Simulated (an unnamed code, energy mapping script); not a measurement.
# EuCd2P2: exchange couplings from total energies

Aim: the exchange couplings of EuCd2P2 from the energies of a few collinear orders, and the ordering temperature that they give.

Method: LDA with U = 4.8 eV on Eu f, ortho-atomic projectors, high accuracy preset, SCF threshold 1e-09 eV; plane waves, U on orthogonalised atomic orbitals unless named otherwise, collinear spin, no spin–orbit coupling, in the unnamed code.

Experimental background.

“Dipolar Magnetic Interactions and A-type Antiferromagnetic Order in the Zintl Phase Insulator EuZn2P2” (2022, arxiv:2203.12739) quotes from earlier work for EuCd2P2, trigonal anti-La2O3 (CaAl2Si2) type (bulk crystal): ordering temperature (Neel temperature) 11 K [literature value quoted in a comparison table].

Report form: the programs' logs are mostly left out.

## Step 1: Starting point

Symmetry: P-3m1, No. 164, trigonal system. Conventional cell: a = 4.340 Å, b = 4.340 Å, c = 7.133 Å, α = 90.00°, β = 90.00°, γ = 120.00°. Nearest to Eu lie 6 P at 3.06 Å. Cd has 4 P at 2.64 to 2.79 Å nearest. P has 4 Cd at 2.64 to 2.79 Å and 3 Eu at 3.06 Å nearest. Farther neighbours are not listed.

The cell comes from a database of computed structures, and need not be the one that the compound takes in experiment.

The U corrects the self-interaction that lets semilocal functionals spread d and f electrons too far. Its value here is typed, not computed. Settings are also changed on purpose: high accuracy preset, SCF threshold 1e-09 eV.

## Step 2: A run to fix the orbital filling

A corrected shell can settle in several orbital fillings. One parallel run, with an occupation width a fifth wider than the orders use, therefore is to supply the occupation matrices. All orders start from them.

input.yaml

```yaml
crystal:
  lattice:
    - [4.339728551, 0.0, 0.0]
    - [-2.169864275, 3.758315171, 0.0]
    - [0.0, 0.0, 7.13261692]
  atoms:
    - { symbol: Eu, position: [0.0, 0.0, 0.0], spin: 7.0 }
    - { symbol: Cd, position: [0.666666667, 0.333333333, 0.36159118] }
    - { symbol: Cd, position: [0.333333333, 0.666666667, 0.63840882] }
    - { symbol: P, position: [0.666666667, 0.333333333, 0.75297234] }
    - { symbol: P, position: [0.333333333, 0.666666667, 0.24702766] }
magnetization:
  spin_polarized: true
kpoints:
  mp_grid: { grid: [8, 8, 4] }
hamiltonian:
  xc: lda
  hubbard:
    sites: [{ species: Eu, l: f, u_eff: 4.8 }]
    projectors: ortho-atomic
scf:
  occupations: { method: fermi_dirac, width: 0.12 }
  convergence: { dr2_threshold: 1.0e-09 }
output:
  eigenvalues: true
accuracy: high
```

The run is started by

```bash
$ dft run input.yaml --threads 4 --pin off --max-ram 8192MiB --backend cpu --events-out ev --progress --plain --runs-dir out
```

Wall time 19 s (4 threads of Arm Neoverse V1, shared host); peak memory 0.64 GiB.

This step gave:

| Item | Value |
| --- | --- |
| final state | ferromagnetic |
| electrons in the corrected shells | 6.953 e |
| largest moment | 6.871 μB |

## Step 3: Run 1 (parallel; cell A, 10 atoms)

The parallel order is the zero of energy for this cell and mesh.

input.yaml

```yaml
crystal:
  lattice:
    - [-4.339728551, 0.0, 0.0]
    - [1.0e-09, 7.516630342, 0.0]
    - [2.169864275, -3.758315171, -7.13261692]
  atoms:
    - { symbol: Eu, position: [0.0, 0.0, 0.0], spin: 7.0 }
    - { symbol: Eu, position: [0.5, 0.5, 0.0], spin: 7.0 }
    - { symbol: Cd, position: [0.31920441, 0.985871076, 0.63840882] }
    - { symbol: Cd, position: [0.81920441, 0.485871077, 0.63840882] }
    - { symbol: Cd, position: [0.68079559, 0.014128924, 0.36159118] }
    - { symbol: Cd, position: [0.18079559, 0.514128923, 0.36159118] }
    - { symbol: P, position: [0.12351383, 0.790180496, 0.24702766] }
    - { symbol: P, position: [0.62351383, 0.290180497, 0.24702766] }
    - { symbol: P, position: [0.87648617, 0.209819504, 0.75297234] }
    - { symbol: P, position: [0.37648617, 0.709819503, 0.75297234] }
magnetization:
  spin_polarized: true
kpoints:
  mp_grid: { grid: [7, 5, 7] }
hamiltonian:
  xc: lda
  hubbard:
    sites:
      - { species: Eu, l: f, u_eff: 4.8 }
      - { site: 0, l: f, u_eff: 4.8, starting_ns: [{ spin: up, occupation_matrix: eu1_major }, { spin: down, occupation_matrix: eu1_minor }] }
      - { site: 1, l: f, u_eff: 4.8, starting_ns: [{ spin: up, occupation_matrix: eu1_major }, { spin: down, occupation_matrix: eu1_minor }] }
    projectors: ortho-atomic
    occupation_matrices:
      eu1_major:
        matrix:
          - [0.994, 0.0, 0.0, 0.0, 0.0, 0.0, 0.002]
          - [0.0, 0.991, 0.0, 0.0, -0.003, 0.0, 0.0]
          - [0.0, 0.0, 0.991, -0.003, 0.0, 0.0, 0.0]
          - [0.0, 0.0, -0.003, 0.99, 0.0, 0.0, 0.0]
          - [0.0, -0.003, 0.0, 0.0, 0.99, 0.0, 0.0]
          - [0.0, 0.0, 0.0, 0.0, 0.0, 0.994, 0.0]
          - [0.002, 0.0, 0.0, 0.0, 0.0, 0.0, 0.989]
      eu1_minor:
        matrix:
          - [0.002, 0.0, 0.0, 0.0, 0.0, 0.0, -0.001]
          - [0.0, 0.001, 0.0, 0.0, 0.0, 0.0, 0.0]
          - [0.0, 0.0, 0.001, 0.0, 0.0, 0.0, 0.0]
          - [0.0, 0.0, 0.0, 0.003, 0.0, 0.0, 0.0]
          - [0.0, 0.0, 0.0, 0.0, 0.003, 0.0, 0.0]
          - [0.0, 0.0, 0.0, 0.0, 0.0, 0.001, 0.0]
          - [-0.001, 0.0, 0.0, 0.0, 0.0, 0.0, 0.002]
scf:
  occupations: { method: fermi_dirac, width: 0.1 }
  convergence: { dr2_threshold: 1.0e-09 }
output:
  eigenvalues: true
accuracy: high
```

It took 90 s on 4 threads; peak memory 2.5 GiB.

Spin moment in the sphere by atom:

```csv
atom,spin moment in the sphere (μB)
Eu1,6.87
Eu2,6.87
Cd3,0.00
Cd4,0.00
Cd5,0.00
Cd6,0.00
P7,-0.02
P8,-0.02
P9,-0.02
P10,-0.02
```

The run ends ferromagnetic.

## Step 4: Order 2: compensated +−, cell A of 10 atoms

This order reverses 4 of the 6 neighbours at 4.34 Å and 2 of the 2 neighbours at 7.13 Å, counted for an average magnetic atom.

Changes to input.yaml since step 3:

```diff
@@ -7,3 +7,3 @@
     - { symbol: Eu, position: [0.0, 0.0, 0.0], spin: 7.0 }
-    - { symbol: Eu, position: [0.5, 0.5, 0.0], spin: 7.0 }
+    - { symbol: Eu, position: [0.5, 0.5, 0.0], spin: -7.0 }
     - { symbol: Cd, position: [0.31920441, 0.985871076, 0.63840882] }
@@ -26,3 +26,3 @@
       - { site: 0, l: f, u_eff: 4.8, starting_ns: [{ spin: up, occupation_matrix: eu1_major }, { spin: down, occupation_matrix: eu1_minor }] }
-      - { site: 1, l: f, u_eff: 4.8, starting_ns: [{ spin: up, occupation_matrix: eu1_major }, { spin: down, occupation_matrix: eu1_minor }] }
+      - { site: 1, l: f, u_eff: 4.8, starting_ns: [{ spin: up, occupation_matrix: eu1_minor }, { spin: down, occupation_matrix: eu1_major }] }
     projectors: ortho-atomic
```

Wall time 90 s (4 threads); peak memory 2.6 GiB.

Spin moment in the sphere by atom:

```csv
atom,spin moment in the sphere (μB)
Eu1,6.87
Eu2,-6.87
Cd3,0.00
Cd4,0.00
Cd5,0.00
Cd6,0.00
P7,0.01
P8,-0.01
P9,0.01
P10,-0.01
```

The run ends antiferromagnetic, 3.86 meV a magnetic atom above the parallel order of its cell (energies taken at zero occupation width, not the printed F).

## Step 5: Order 3: parallel, cell B of 10 atoms

A new cell needs its own zero of energy.

This run holds the same structure in another cell (b 7.517 → 7.133 Å, c 8.349 → 7.517 Å, α 116.8 → 90.0°, β 105.1 → 90.0°).

input.yaml

```yaml
crystal:
  lattice:
    - [-4.339728551, 0.0, 0.0]
    - [0.0, 0.0, -7.13261692]
    - [-1.0e-09, -7.516630342, 0.0]
  atoms:
    - { symbol: Eu, position: [0.5, 0.0, 0.5], spin: 7.0 }
    - { symbol: Eu, position: [0.0, 0.0, 0.0], spin: 7.0 }
    - { symbol: Cd, position: [0.0, 0.63840882, 0.333333334] }
    - { symbol: Cd, position: [0.499999999, 0.63840882, 0.833333334] }
    - { symbol: Cd, position: [0.500000001, 0.36159118, 0.166666666] }
    - { symbol: Cd, position: [0.0, 0.36159118, 0.666666666] }
    - { symbol: P, position: [0.0, 0.24702766, 0.333333334] }
    - { symbol: P, position: [0.499999999, 0.24702766, 0.833333334] }
    - { symbol: P, position: [0.500000001, 0.75297234, 0.166666666] }
    - { symbol: P, position: [0.0, 0.75297234, 0.666666666] }
magnetization:
  spin_polarized: true
kpoints:
  mp_grid: { grid: [7, 4, 4] }
hamiltonian:
  xc: lda
  hubbard:
    sites:
      - { species: Eu, l: f, u_eff: 4.8 }
      - { site: 0, l: f, u_eff: 4.8, starting_ns: [{ spin: up, occupation_matrix: eu1_major }, { spin: down, occupation_matrix: eu1_minor }] }
      - { site: 1, l: f, u_eff: 4.8, starting_ns: [{ spin: up, occupation_matrix: eu1_major }, { spin: down, occupation_matrix: eu1_minor }] }
    projectors: ortho-atomic
    occupation_matrices:
      eu1_major:
        matrix:
          - [0.994, 0.0, 0.0, 0.0, 0.0, 0.0, 0.002]
          - [0.0, 0.991, 0.0, 0.0, -0.003, 0.0, 0.0]
          - [0.0, 0.0, 0.991, -0.003, 0.0, 0.0, 0.0]
          - [0.0, 0.0, -0.003, 0.99, 0.0, 0.0, 0.0]
          - [0.0, -0.003, 0.0, 0.0, 0.99, 0.0, 0.0]
          - [0.0, 0.0, 0.0, 0.0, 0.0, 0.994, 0.0]
          - [0.002, 0.0, 0.0, 0.0, 0.0, 0.0, 0.989]
      eu1_minor:
        matrix:
          - [0.002, 0.0, 0.0, 0.0, 0.0, 0.0, -0.001]
          - [0.0, 0.001, 0.0, 0.0, 0.0, 0.0, 0.0]
          - [0.0, 0.0, 0.001, 0.0, 0.0, 0.0, 0.0]
          - [0.0, 0.0, 0.0, 0.003, 0.0, 0.0, 0.0]
          - [0.0, 0.0, 0.0, 0.0, 0.003, 0.0, 0.0]
          - [0.0, 0.0, 0.0, 0.0, 0.0, 0.001, 0.0]
          - [-0.001, 0.0, 0.0, 0.0, 0.0, 0.0, 0.002]
scf:
  occupations: { method: fermi_dirac, width: 0.1 }
  convergence: { dr2_threshold: 1.0e-09 }
output:
  eigenvalues: true
accuracy: high
```

Elapsed: 55 s, on 4 threads; peak memory 1.7 GiB; 3.3 min of CPU time.

The run ends ferromagnetic. For each magnetic atom its energy differs from the parallel run of the first cell by 0.94 meV, an error that one common reference would have brought in.

## Step 6: Run 4 (compensated +−; cell B, 10 atoms)

This order reverses 4 of the 6 neighbours at 4.34 Å and 0 of the 2 neighbours at 7.13 Å, counted for an average magnetic atom.

Changes to input.yaml since step 5:

```diff
@@ -7,3 +7,3 @@
     - { symbol: Eu, position: [0.5, 0.0, 0.5], spin: 7.0 }
-    - { symbol: Eu, position: [0.0, 0.0, 0.0], spin: 7.0 }
+    - { symbol: Eu, position: [0.0, 0.0, 0.0], spin: -7.0 }
     - { symbol: Cd, position: [0.0, 0.63840882, 0.333333334] }
@@ -26,3 +26,3 @@
       - { site: 0, l: f, u_eff: 4.8, starting_ns: [{ spin: up, occupation_matrix: eu1_major }, { spin: down, occupation_matrix: eu1_minor }] }
-      - { site: 1, l: f, u_eff: 4.8, starting_ns: [{ spin: up, occupation_matrix: eu1_major }, { spin: down, occupation_matrix: eu1_minor }] }
+      - { site: 1, l: f, u_eff: 4.8, starting_ns: [{ spin: up, occupation_matrix: eu1_minor }, { spin: down, occupation_matrix: eu1_major }] }
     projectors: ortho-atomic
```

Elapsed: 28 s, on 4 threads; peak memory 1.7 GiB.

The run ends antiferromagnetic, 3.81 meV a magnetic atom above the parallel order of its cell (energies taken at zero occupation width, not the printed F).

## Step 7: Run 5 (parallel; cell C, 10 atoms)

This run holds the same structure in another cell (b 7.133 → 4.340 Å, c 7.517 → 14.265 Å, γ 90.0 → 120.0°).

input.yaml

```yaml
crystal:
  lattice:
    - [4.339728551, 0.0, 0.0]
    - [-2.169864275, 3.758315171, 0.0]
    - [0.0, 0.0, 14.26523384]
  atoms:
    - { symbol: Eu, position: [0.0, 0.0, 0.0], spin: 7.0 }
    - { symbol: Eu, position: [0.0, 0.0, 0.5], spin: 7.0 }
    - { symbol: Cd, position: [0.666666667, 0.333333333, 0.18079559] }
    - { symbol: Cd, position: [0.666666667, 0.333333333, 0.68079559] }
    - { symbol: Cd, position: [0.333333333, 0.666666667, 0.31920441] }
    - { symbol: Cd, position: [0.333333333, 0.666666667, 0.81920441] }
    - { symbol: P, position: [0.666666667, 0.333333333, 0.37648617] }
    - { symbol: P, position: [0.666666667, 0.333333333, 0.87648617] }
    - { symbol: P, position: [0.333333333, 0.666666667, 0.12351383] }
    - { symbol: P, position: [0.333333333, 0.666666667, 0.62351383] }
magnetization:
  spin_polarized: true
kpoints:
  mp_grid: { grid: [8, 8, 2] }
hamiltonian:
  xc: lda
  hubbard:
    sites:
      - { species: Eu, l: f, u_eff: 4.8 }
      - { site: 0, l: f, u_eff: 4.8, starting_ns: [{ spin: up, occupation_matrix: eu1_major }, { spin: down, occupation_matrix: eu1_minor }] }
      - { site: 1, l: f, u_eff: 4.8, starting_ns: [{ spin: up, occupation_matrix: eu1_major }, { spin: down, occupation_matrix: eu1_minor }] }
    projectors: ortho-atomic
    occupation_matrices:
      eu1_major:
        matrix:
          - [0.994, 0.0, 0.0, 0.0, 0.0, 0.0, 0.002]
          - [0.0, 0.991, 0.0, 0.0, -0.003, 0.0, 0.0]
          - [0.0, 0.0, 0.991, -0.003, 0.0, 0.0, 0.0]
          - [0.0, 0.0, -0.003, 0.99, 0.0, 0.0, 0.0]
          - [0.0, -0.003, 0.0, 0.0, 0.99, 0.0, 0.0]
          - [0.0, 0.0, 0.0, 0.0, 0.0, 0.994, 0.0]
          - [0.002, 0.0, 0.0, 0.0, 0.0, 0.0, 0.989]
      eu1_minor:
        matrix:
          - [0.002, 0.0, 0.0, 0.0, 0.0, 0.0, -0.001]
          - [0.0, 0.001, 0.0, 0.0, 0.0, 0.0, 0.0]
          - [0.0, 0.0, 0.001, 0.0, 0.0, 0.0, 0.0]
          - [0.0, 0.0, 0.0, 0.003, 0.0, 0.0, 0.0]
          - [0.0, 0.0, 0.0, 0.0, 0.003, 0.0, 0.0]
          - [0.0, 0.0, 0.0, 0.0, 0.0, 0.001, 0.0]
          - [-0.001, 0.0, 0.0, 0.0, 0.0, 0.0, 0.002]
scf:
  occupations: { method: fermi_dirac, width: 0.1 }
  convergence: { dr2_threshold: 1.0e-09 }
output:
  eigenvalues: true
accuracy: high
```

Run time: 23 s. Hardware: 4 threads; peak memory 1.2 GiB; 88 s of CPU time.

The run ends ferromagnetic. For each magnetic atom its energy differs from the parallel run of the first cell by 1.13 meV, an error that one common reference would have brought in.

## Step 8: Order 6: compensated +−, cell C of 10 atoms

This order reverses 0 of the 6 neighbours at 4.34 Å and 2 of the 2 neighbours at 7.13 Å, counted for an average magnetic atom.

Changes to input.yaml since step 7:

```diff
@@ -7,3 +7,3 @@
     - { symbol: Eu, position: [0.0, 0.0, 0.0], spin: 7.0 }
-    - { symbol: Eu, position: [0.0, 0.0, 0.5], spin: 7.0 }
+    - { symbol: Eu, position: [0.0, 0.0, 0.5], spin: -7.0 }
     - { symbol: Cd, position: [0.666666667, 0.333333333, 0.18079559] }
@@ -26,3 +26,3 @@
       - { site: 0, l: f, u_eff: 4.8, starting_ns: [{ spin: up, occupation_matrix: eu1_major }, { spin: down, occupation_matrix: eu1_minor }] }
-      - { site: 1, l: f, u_eff: 4.8, starting_ns: [{ spin: up, occupation_matrix: eu1_major }, { spin: down, occupation_matrix: eu1_minor }] }
+      - { site: 1, l: f, u_eff: 4.8, starting_ns: [{ spin: up, occupation_matrix: eu1_minor }, { spin: down, occupation_matrix: eu1_major }] }
     projectors: ortho-atomic
```

It took 14 s on 4 threads; peak memory 1.2 GiB; 53 s of CPU time.

The run ends antiferromagnetic, 0.51 meV a magnetic atom above the parallel order of its cell (energies taken at zero occupation width, not the printed F).

## Step 9: Order 7: parallel, cell D of 15 atoms

input.yaml

```yaml
crystal:
  lattice:
    - [-4.339728551, 0.0, 0.0]
    - [2.169864275, -3.758315171, -7.13261692]
    - [-1.0e-09, -7.516630342, 7.13261692]
  atoms:
    - { symbol: Eu, position: [0.333333333, 0.666666667, 0.666666667], spin: 7.0 }
    - { symbol: Eu, position: [0.666666667, 0.333333333, 0.333333333], spin: 7.0 }
    - { symbol: Eu, position: [0.0, 0.0, 0.0], spin: 7.0 }
    - { symbol: Cd, position: [0.657247384, 0.314494769, 0.676085949] }
    - { symbol: Cd, position: [0.990580717, 0.981161436, 0.342752616] }
    - { symbol: Cd, position: [0.323914051, 0.647828102, 0.009419282] }
    - { symbol: Cd, position: [0.009419283, 0.018838564, 0.657247384] }
    - { symbol: Cd, position: [0.342752616, 0.685505231, 0.323914051] }
    - { symbol: Cd, position: [0.676085949, 0.352171898, 0.990580718] }
    - { symbol: P, position: [0.526786997, 0.053573996, 0.806546336] }
    - { symbol: P, position: [0.860120331, 0.720240662, 0.473213002] }
    - { symbol: P, position: [0.193453664, 0.386907329, 0.139879669] }
    - { symbol: P, position: [0.139879669, 0.279759338, 0.526786998] }
    - { symbol: P, position: [0.473213003, 0.946426004, 0.193453664] }
    - { symbol: P, position: [0.806546336, 0.613092671, 0.860120331] }
magnetization:
  spin_polarized: true
kpoints:
  mp_grid: { grid: [7, 7, 3] }
hamiltonian:
  xc: lda
  hubbard:
    sites:
      - { species: Eu, l: f, u_eff: 4.8 }
      - { site: 0, l: f, u_eff: 4.8, starting_ns: [{ spin: up, occupation_matrix: eu1_major }, { spin: down, occupation_matrix: eu1_minor }] }
      - { site: 1, l: f, u_eff: 4.8, starting_ns: [{ spin: up, occupation_matrix: eu1_major }, { spin: down, occupation_matrix: eu1_minor }] }
      - { site: 2, l: f, u_eff: 4.8, starting_ns: [{ spin: up, occupation_matrix: eu1_major }, { spin: down, occupation_matrix: eu1_minor }] }
    projectors: ortho-atomic
    occupation_matrices:
      eu1_major:
        matrix:
          - [0.994, 0.0, 0.0, 0.0, 0.0, 0.0, 0.002]
          - [0.0, 0.991, 0.0, 0.0, -0.003, 0.0, 0.0]
          - [0.0, 0.0, 0.991, -0.003, 0.0, 0.0, 0.0]
          - [0.0, 0.0, -0.003, 0.99, 0.0, 0.0, 0.0]
          - [0.0, -0.003, 0.0, 0.0, 0.99, 0.0, 0.0]
          - [0.0, 0.0, 0.0, 0.0, 0.0, 0.994, 0.0]
          - [0.002, 0.0, 0.0, 0.0, 0.0, 0.0, 0.989]
      eu1_minor:
        matrix:
          - [0.002, 0.0, 0.0, 0.0, 0.0, 0.0, -0.001]
          - [0.0, 0.001, 0.0, 0.0, 0.0, 0.0, 0.0]
          - [0.0, 0.0, 0.001, 0.0, 0.0, 0.0, 0.0]
          - [0.0, 0.0, 0.0, 0.003, 0.0, 0.0, 0.0]
          - [0.0, 0.0, 0.0, 0.0, 0.003, 0.0, 0.0]
          - [0.0, 0.0, 0.0, 0.0, 0.0, 0.001, 0.0]
          - [-0.001, 0.0, 0.0, 0.0, 0.0, 0.0, 0.002]
scf:
  occupations: { method: fermi_dirac, width: 0.1 }
  convergence: { dr2_threshold: 1.0e-09 }
output:
  eigenvalues: true
accuracy: high
```

Elapsed: 2.6 min, on 4 threads; peak memory 3.5 GiB; 10 min of CPU time.

The run ends ferromagnetic. For each magnetic atom its energy differs from the parallel run of the first cell by -0.49 meV, an error that one common reference would have brought in.

[end of part 1 of 2]

[Logs and program files are shortened in this print: banners, set-up blocks, solver, clock and traceback lines can be left out without a mark of their own.]

[Logs are printed without paths, hosts, clocks, repeated set-up lines and the standing remarks that a program may print on its own settings, such as how far it seeks lower states.]

[Hosts, paths, dates, database ids (printed as entryN), source tags and the programs' standing remarks are cut or masked in the printed files.]

[Where a cell is said to come from a database of computed structures, the database is the Materials Project.]
